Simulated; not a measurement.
## V_H (site 1) in BaH2 (Pnma): charge-transition levels and formation energies

Charge states of V_H (site 1) in BaH2 (Pnma), set against the band edges. Model: a cell of 72 host atoms with 1 H taken out.

Calculated with an electronic-structure code; place-levels on r2SCAN runs: charge-transition levels and formation energies with image-charge correction and potential alignment at the atomic sites.

## Step 1: The structure

The cell holds 71 atoms: 24 Ba and 47 H. Cell: a = 13.609 Å, b = 12.457 Å, c = 7.857 Å, α = 90.0°, β = 90.0°, γ = 90.0°. It derives from BaH2 (space group Pnma). Nearest the centre at fractional (0.427, 0.583, 0.571): Ba16 at 2.60 Å, Ba24 at 2.61 Å, Ba13 at 2.61 Å, Ba49 at 2.64 Å, H59 at 3.08 Å, H71 at 3.08 Å, H66 at 3.09 Å, H54 at 3.09 Å.

Structure file:

```xyz
71
Lattice="13.6094 0.0000 0.0000 0.0000 12.4568 0.0000 0.0000 0.0000 7.8566" Properties=species:S:1:pos:R:3 pbc="T T T"
Ba    5.1776    1.0381    3.0382
Ba    1.6272    3.1142    4.8184
Ba    1.7752    1.0381    0.8901
Ba    5.0295    3.1142    6.9665
H     3.5950    1.0381    5.3462
H     3.2097    3.1142    2.5104
H     0.1927    1.0381    6.4387
H     6.6120    3.1142    1.4179
H     2.4113    3.1142    7.2995
H     4.3934    1.0381    0.5571
H     5.8137    3.1142    4.4854
H     0.9910    1.0381    3.3712
Ba    5.1776    5.1903    3.0382
Ba    1.6272    7.2665    4.8184
Ba    1.7752    5.1903    0.8901
Ba    5.0295    7.2665    6.9665
H     3.5950    5.1903    5.3462
H     3.2097    7.2665    2.5104
H     0.1927    5.1903    6.4387
H     6.6120    7.2665    1.4179
H     2.4113    7.2665    7.2995
H     4.3934    5.1903    0.5571
H     0.9910    5.1903    3.3712
Ba    5.1776    9.3426    3.0382
Ba    1.6272   11.4188    4.8184
Ba    1.7752    9.3426    0.8901
Ba    5.0295   11.4188    6.9665
H     3.5950    9.3426    5.3462
H     3.2097   11.4188    2.5104
H     0.1927    9.3426    6.4387
H     6.6120   11.4188    1.4179
H     2.4113   11.4188    7.2995
H     4.3934    9.3426    0.5571
H     5.8137   11.4188    4.4854
H     0.9910    9.3426    3.3712
Ba   11.9823    1.0381    3.0382
Ba    8.4319    3.1142    4.8184
Ba    8.5799    1.0381    0.8901
Ba   11.8342    3.1142    6.9665
H    10.3998    1.0381    5.3462
H    10.0144    3.1142    2.5104
H     6.9974    1.0381    6.4387
H    13.4168    3.1142    1.4179
H     9.2161    3.1142    7.2995
H    11.1981    1.0381    0.5571
H    12.6184    3.1142    4.4854
H     7.7958    1.0381    3.3712
Ba   11.9823    5.1903    3.0382
Ba    8.4319    7.2665    4.8184
Ba    8.5799    5.1903    0.8901
Ba   11.8342    7.2665    6.9665
H    10.3998    5.1903    5.3462
H    10.0144    7.2665    2.5104
H     6.9974    5.1903    6.4387
H    13.4168    7.2665    1.4179
H     9.2161    7.2665    7.2995
H    11.1981    5.1903    0.5571
H    12.6184    7.2665    4.4854
H     7.7958    5.1903    3.3712
Ba   11.9823    9.3426    3.0382
Ba    8.4319   11.4188    4.8184
Ba    8.5799    9.3426    0.8901
Ba   11.8342   11.4188    6.9665
H    10.3998    9.3426    5.3462
H    10.0144   11.4188    2.5104
H     6.9974    9.3426    6.4387
H    13.4168   11.4188    1.4179
H     9.2161   11.4188    7.2995
H    11.1981    9.3426    0.5571
H    12.6184   11.4188    4.4854
H     7.7958    9.3426    3.3712
```

Screening for the image-charge correction: ε∞ = (4.43, 4.34, 4.56), ε0 = (11.14, 11.02, 12.00), computed on the host (DFPT, PBEsol).

The cell's shortest repeat is 7.9 Å.

## Step 2: The runs of each charge state

A transition level is the Fermi level at which two charge states cost the same, so each charge needs its own total energy, at its own relaxed structure.

Random displacements of about 0.08 Å break the site symmetry at the start, so that the relaxation can reach a distorted minimum if there is one. Forces are taken at one point at (¼, ¼, ¼). The cell holds 1 electron more than the neutral one, with a uniform background that keeps it neutral on the whole.

One state's input; the others differ in charge, spin, start and seed, and in occupations where the table says so.

qm1.relax/input.yaml

```yaml
crystal:
  lattice:
    - [6.80472469, 0.0, 0.0]
    - [0.0, 4.15227338, 0.0]
    - [0.0, 0.0, 7.85663093]
  atoms:
    - { symbol: Ba, position: [0.76087863, 0.25, 0.38670918] }
    - { symbol: Ba, position: [0.23912137, 0.75, 0.61329082] }
    - { symbol: Ba, position: [0.26087863, 0.25, 0.11329082] }
    - { symbol: Ba, position: [0.73912137, 0.75, 0.88670918] }
    - { symbol: H, position: [0.52831588, 0.25, 0.6804757] }
    - { symbol: H, position: [0.47168412, 0.75, 0.3195243] }
    - { symbol: H, position: [0.02831588, 0.25, 0.8195243] }
    - { symbol: H, position: [0.97168412, 0.75, 0.1804757] }
    - { symbol: H, position: [0.35436105, 0.75, 0.9290879] }
    - { symbol: H, position: [0.64563895, 0.25, 0.0709121] }
    - { symbol: H, position: [0.85436105, 0.75, 0.5709121] }
    - { symbol: H, position: [0.14563895, 0.25, 0.4290879] }
  supercell: [2, 3, 1]
  defects: [{ vacancy: 22 }]
total_charge: -1
basis:
  ecutwfc: 500
  xc_grid: 2
hamiltonian:
  xc: r2scan
kpoints:
  mp_grid: { grid: [1, 1, 1], shift: [0.25, 0.25, 0.25] }
scf:
  occupations: { method: fixed }
  max_iter: 80
output:
  forces: true
  charged_corrections: { epsilon: [4.43, 4.34, 4.56], static_epsilon: [11.14, 11.02, 12.0] }
relax:
  f_tol: 0.02
  max_steps: 80
  random_displacement: { amplitude: 0.08, seed: 5056 }
checkpoint:
  write: "../qm1.relax.run"
  compress: false
  write_wavefunctions: true
  write_every: 100000
```

The run is started by

```console
> dft run input.yaml --threads 4 --pin off --max-ram 6594MiB --backend cpu --events-out ev --progress --plain --runs-dir out
```

Defect states can disperse in a cell of this size, so the energy is taken again at a 2×2×2 shifted mesh, on the relaxed structure.

The run of this state that the levels use, under r2SCAN:

qm1.point/input.yaml

```yaml
crystal:
  checkpoint: "../qm1.relax.run"
  host: checkpoint
total_charge: -1
basis:
  ecutwfc: 500
  xc_grid: 2
hamiltonian:
  xc: r2scan
kpoints:
  mp_grid: { grid: [2, 2, 2], shift: [0.5, 0.5, 0.5] }
scf:
  occupations: { method: fermi_dirac, width: 0.01 }
  max_iter: 80
output:
  forces: true
  eigenvalues: true
  charged_corrections:
    epsilon: [4.43, 4.34, 4.56]
    static_epsilon: [11.14, 11.02, 12.0]
    defect_position: [0.427458, 0.583333, 0.57157]
  eigenstates: { localisation: true }
  populations: true
  band_densities: [{ bands: [v1, v1] }, { bands: [c1, c1] }]
  write_density: true
  write_potential: true
  volumetric_format: npy
checkpoint:
  read: "../qm1.relax.run"
  write: "../qm1.point.run"
  compress: false
  write_wavefunctions: false
  write_every: 100000
```

Relaxations under r2SCAN at one point at (¼, ¼, ¼); times on 4 threads of Arm Neoverse V2, shared host:

| charge | moment (μB) | occupations | outcome | steps | largest displacement against the far atoms (Å) | time |
| --- | --- | --- | --- | --- | --- | --- |
| −1 | 0 | fixed | converged | 5 | 0.11 | 1.9 min |
| 0 | 1 | fixed | converged | 5 | 0.04 | 4 min |
| +1 | 0 | fixed | converged | 4 | 0.21 | 89 s |

Single points under r2SCAN at a 2×2×2 shifted mesh; times on 4 threads of Arm Neoverse V2, shared host:

| charge | moment (μB) | occupations | outcome | time |
| --- | --- | --- | --- | --- |
| −1 | 0 | fermi-dirac | converged | 2 min |
| 0 | 1 | fermi-dirac | converged | 5.5 min |
| +1 | 0 | fermi-dirac | converged | 2 min |

Distances (Å) from the ideal centre to the nearest atoms after relaxation with r2SCAN:

| charge | moment (μB) | 1. | 2. | 3. | 4. | 5. | 6. |
| --- | --- | --- | --- | --- | --- | --- | --- |
| −1 | 0 | Ba 2.61 | Ba 2.62 | Ba 2.63 | Ba 2.64 | H 3.10 | H 3.10 |
| 0 | 1 | Ba 2.63 | Ba 2.63 | Ba 2.63 | Ba 2.67 | H 3.06 | H 3.06 |
| +1 | 0 | Ba 2.71 | Ba 2.71 | Ba 2.77 | Ba 2.81 | H 2.89 | H 2.90 |

## Step 3: Placing the levels, r2SCAN

A charged cell interacts with its images and the background, and its potential has another zero than the host's. place-levels removes the first by a point-charge model, screened by the static dielectric constant since the ions have relaxed around the charge, and the second by comparing potentials at atoms far from the defect.

The host is a run of the defect-free crystal in the same cutoffs, grids and k-points, so that basis and sampling errors cancel in part in the differences. The host is run in a cell of 12 atoms on a matching mesh. Its band edges are searched through the zone by a band path, so the gap is smaller than, or equal to, that on the mesh. Chemical potentials are energies per atom of H (H2 molecule), run with the same functional and cutoff.

levels.point.yaml

```yaml
host:
  run: host.point.run
states: [qm1.point.run, q0_M1.point.run, qp1.point.run]
geometry_from:
  qm1.point.run: qm1.relax.run
  q0_M1.point.run: q0_M1.relax.run
  qp1.point.run: qp1.relax.run
  host.point.run: host.relax.run
chemical_potentials:
  H:
    energy: -15.945667
    dataset: "<sha256 of the dataset>"
```

The run is started by

```console
> dft place-levels levels.point.yaml -- --threads 4 --pin off --max-ram 6594MiB
```

Log:

```text
[... repeated set-up lines and file paths are left out, and long positions are rounded to six places ...]
(+1/0) 2.392 eV above the valence edge, 0.897 eV under the conduction edge
(0/-1) 3.542 eV above the valence edge, in the conduction band
formation energy of charge +1: -1.198 eV with the Fermi level at the valence edge
formation energy of charge 0: +1.194 eV with the Fermi level at the valence edge
formation energy of charge -1: +4.736 eV with the Fermi level at the valence edge
  edges by r2scan, gap 3.290 eV; the host is sampled to repeats of 29.45 Å
  the defect's cells are sampled to repeats of 29.45 Å, like sampling
  charge +1: -143948.0242 eV with its correction of +0.128 eV, at epsilon [11.14, 11.02, 12], aligned at sites: -0.0170 eV, mean over 59 atomic sites at or beyond 3.93 Å from the host's site at [0.4272, 0.5833, 0.5709] by the defect at [0.4275, 0.5833, [...]
  charge 0: +0.000 eV for its dipole among its images, +0.000 omitted
  charge -1: -143933.1195 eV with its correction of +0.140 eV, at epsilon [11.14, 11.02, 12], aligned at sites: +0.0050 eV, mean over 59 atomic sites at or beyond 3.93 Å from the host's site at [0.4272, 0.5833, 0.5709] by the defect at [0.4275, 0.5833, [...]
  of states[2] (qp1.point.run): how wide its charge is, is not read beside other atoms or cores, and a band state would take no correction. [...]
  of states[1] (q0_M1.point.run): stability_check_not_made
  of states[0] (qm1.point.run): how wide its charge is, is not read beside other atoms or cores, and a band state would take no correction. [...]
```

It took 0.19 s on 4 threads of Arm Neoverse V2, shared host.

Under r2SCAN the gap is 3.29 eV, (+1/0) 2.39, (0/−1) 3.54 (outside the gap) eV.

Levels between the charges placed, in eV above the valence top:

|  | gap (eV) | (+1/0) | (0/−1) |
| --- | --- | --- | --- |
| r2SCAN | 3.29 | 2.39 | 3.54 |

Corrections by state:

| charge | moment (μB) | image terms and alignment (eV) | band filling (eV) | ε used | over the lowest of its charge, as the program ranks them, band filling apart (eV) |
| --- | --- | --- | --- | --- | --- |
| +1 | 0.0 | 0.128 | - | principal values (11.02, 11.14, 12.00) | 0.000 |
| 0 | 1.0 | 0.000 | - | - | 0.000 |
| −1 | 0.0 | 0.140 | - | principal values (11.02, 11.14, 12.00) | 0.000 |

From the program's caveats on the states, each cut to its opening words:

- charge +1, −1: how wide its charge is, is not read beside other atoms or cores, and a band state would take no correction
- charge 0 (1 μB): flagged: stability check not made

The host's formation energy from the elements is -0.637 eV per atom; it sets how far the chemical potentials can move.

Limit set by the element alone; other compounds of these elements are not counted. Chemical potentials from the elements' reference states: Ba 0.00 eV, H -0.95 eV. Formation energy by charge state (Ba-rich; gap 3.29 eV):

| charge | at valence top (eV) | at conduction bottom (eV) | correction included (eV) |
| --- | --- | --- | --- |
| +1 | -2.15 | 1.14 | 0.13 |
| 0 | 0.24 | 0.24 | 0.00 |
| −1 | 3.78 | 0.49 | 0.14 |

```csv
Fermi level (eV),lowest formation energy (eV)
0.00,-2.15
0.30,-1.85
0.60,-1.56
0.90,-1.26
1.20,-0.96
1.49,-0.66
1.80,-0.36
2.09,-0.06
2.39,0.24
2.69,0.24
2.99,0.24
3.29,0.24
```

Limit set by the element alone; other compounds of these elements are not counted. Chemical potentials from the elements' reference states: H 0.00 eV, Ba -1.91 eV. Formation energy by charge state (H-rich; gap 3.29 eV):

| charge | at valence top (eV) | at conduction bottom (eV) | correction included (eV) |
| --- | --- | --- | --- |
| +1 | -1.20 | 2.09 | 0.13 |
| 0 | 1.19 | 1.19 | 0.00 |
| −1 | 4.74 | 1.45 | 0.14 |

| Fermi level (eV) | lowest formation energy (eV) |
| --- | --- |
| 0.00 | -1.20 |
| 0.30 | -0.90 |
| 0.60 | -0.60 |
| 0.90 | -0.30 |
| 1.20 | 0.00 |
| 1.49 | 0.30 |
| 1.80 | 0.60 |
| 2.09 | 0.90 |
| 2.39 | 1.19 |
| 2.69 | 1.19 |
| 2.99 | 1.19 |
| 3.29 | 1.19 |

## Step 4: The same at the relaxations' own k-points

The relaxations' own energies give the levels at their sampling, for comparison.

levels.relax_mesh.yaml

```yaml
host:
  run: host.relax.run
states: [qm1.relax.run, q0_M1.relax.run, qp1.relax.run]
chemical_potentials:
  H:
    energy: -15.945667
    dataset: "<sha256 of the dataset>"
```

The run is started by

```console
> dft place-levels levels.relax_mesh.yaml -- --threads 4 --pin off --max-ram 6594MiB
```

Log:

```text
(+1/0) 2.393 eV above the valence edge, 0.897 eV under the conduction edge
(0/-1) 3.553 eV above the valence edge, in the conduction band
formation energy of charge +1: -1.198 eV with the Fermi level at the valence edge
formation energy of charge 0: +1.195 eV with the Fermi level at the valence edge
formation energy of charge -1: +4.748 eV with the Fermi level at the valence edge
  edges by r2scan, gap 3.290 eV; the host is sampled to repeats of 14.73 Å
[... the lines on each state left out ...]
```

Wall time 0.11 s (4 threads).

Levels between neighbouring charges, in eV above the valence top:

|  | gap (eV) | (+1/0) | (0/−1) |
| --- | --- | --- | --- |
| one point at (¼, ¼, ¼) | 3.29 | 2.39 | 3.55 |
| a 2×2×2 shifted mesh | 3.29 | 2.39 | 3.54 |

Going from one point at (¼, ¼, ¼) to a 2×2×2 shifted mesh moves the levels that carry no band-filling term by up to 0.01 eV and formation energies against the elements by up to 0.01 eV.

## Step 5: Placing the levels, LDA

LDA on the same structure is run to see how far the result rests on the functional, though not on the errors that semilocal functionals share; the sampling changes too, to one point at (¼, ¼, ¼), so differences hold both changes.

qm1.lda/input.yaml

```yaml
crystal:
  checkpoint: "../qm1.relax.run"
  host: checkpoint
total_charge: -1
basis:
  ecutwfc: 420
  xc_grid: 2
hamiltonian:
  xc: lda
kpoints:
  mp_grid: { grid: [1, 1, 1], shift: [0.25, 0.25, 0.25] }
scf:
  occupations: { method: fermi_dirac, width: 0.01 }
  max_iter: 80
output:
  forces: true
  eigenvalues: true
  charged_corrections:
    epsilon: [4.43, 4.34, 4.56]
    static_epsilon: [11.14, 11.02, 12.0]
    defect_position: [0.427458, 0.583333, 0.57157]
checkpoint:
  write: "../qm1.lda.run"
  compress: false
  write_wavefunctions: false
  write_every: 100000
```

It took 17 s on 4 threads; peak memory 1.7 GiB.

levels.lda.yaml

```yaml
host:
  run: host.lda.run
states: [qm1.lda.run, q0_M1.lda.run, qp1.lda.run]
geometry_from:
  qm1.lda.run: qm1.relax.run
  q0_M1.lda.run: q0_M1.relax.run
  qp1.lda.run: qp1.relax.run
  host.lda.run: host.relax.run
chemical_potentials:
  H:
    energy: -15.478237
    dataset: "<sha256 of the dataset>"
```

The run is started by

```console
> dft place-levels levels.lda.yaml -- --threads 4 --pin off --max-ram 6594MiB
```

Log:

```text
(+1/0) 2.075 eV above the valence edge, 0.482 eV under the conduction edge
(0/-1) 2.646 eV above the valence edge (+2.755 eV without the band-filling correction), in the conduction band
formation energy of charge +1: -0.724 eV with the Fermi level at the valence edge
formation energy of charge 0: +1.351 eV with the Fermi level at the valence edge
formation energy of charge -1: +3.996 eV with the Fermi level at the valence edge
  edges by lda, gap 2.557 eV; the host is sampled to repeats of 14.73 Å
[... the lines on each state left out ...]
```

It took 0.19 s on 4 threads.

Under LDA the gap is 2.56 eV, (+1/0) 2.07, (0/−1) 2.65 (outside the gap) (with band filling) eV.

## Step 6: Cost and result

Levels between neighbouring charges, in eV above each run's own valence top:

|  | gap (eV) | (+1/0) | (0/−1) | CPU time a state at this stage (restarts are quicker than cold starts) |
| --- | --- | --- | --- | --- |
| r2SCAN, 2×2×2 shifted mesh | 3.29 | 2.39 | 3.54 | 13 min |
| LDA on r2SCAN structures, (¼, ¼, ¼) | 2.56 | 2.07 | 2.65 | 96 s |

## Step 7: What came out

| Quantity | Value |
| --- | --- |
| gap of the host | 3.29 eV (r2SCAN) |
| level (plus 1/0) | 2.39 eV above the valence top |
| level (0/minus 1) | 3.54 eV above the valence top, past the conduction bottom |
| lowest of the charges placed, just above the valence top (0.02 eV) | +1 |
| lowest of the charges placed, just below the conduction bottom (0.02 eV) | 0 |
| lowest formation energy at mid-gap of the charges run, Ba-rich | -0.51 eV |
| lowest formation energy at mid-gap of the charges run, H-rich | 0.45 eV |

Of the charges placed (−1, 0 and +1), the lowest changes at 2.39 eV (+1/0) above the valence top, in a gap of 3.29 eV. Charges above +1 were not placed, so these runs say nothing of levels that involve them. States placed: +1 at 0 μB; 0 at 1 μB; −1 at 0 μB. Other spin states or structures, where not listed, weren't placed. Going from one point at (¼, ¼, ¼) to a 2×2×2 shifted mesh moves the levels that carry no band-filling term by up to 0.01 eV and formation energies against the elements by up to 0.01 eV. Charge −1 ran without spin polarisation alone, with filled and empty levels under 1 eV apart; a triplet, if lower, would move its levels. What this leaves open: the images are only 7.9 Å apart; r2SCAN makes the gap too small and tends to spread out bound carriers; spin–orbit coupling, which can matter with heavy atoms, is left out.

[Logs are printed without paths, hosts, clocks, repeated set-up lines and the standing remarks that a program may print on its own settings, such as how far it seeks lower states.]

[Hosts, paths, dates, database ids (printed as entryN), source tags and the programs' standing remarks are cut or masked in the printed files.]

[Where a table of states has a column of steps, it counts the stored structures, which are thinned; the runs took as many ionic steps or more.]

[A defect's name tells the site on which it was built; relaxed atoms can leave that site.]

[For some hosts the program warned that the k-mesh of the response run may be too coarse for force constants and the static dielectric constant; such warnings are not shown here.]
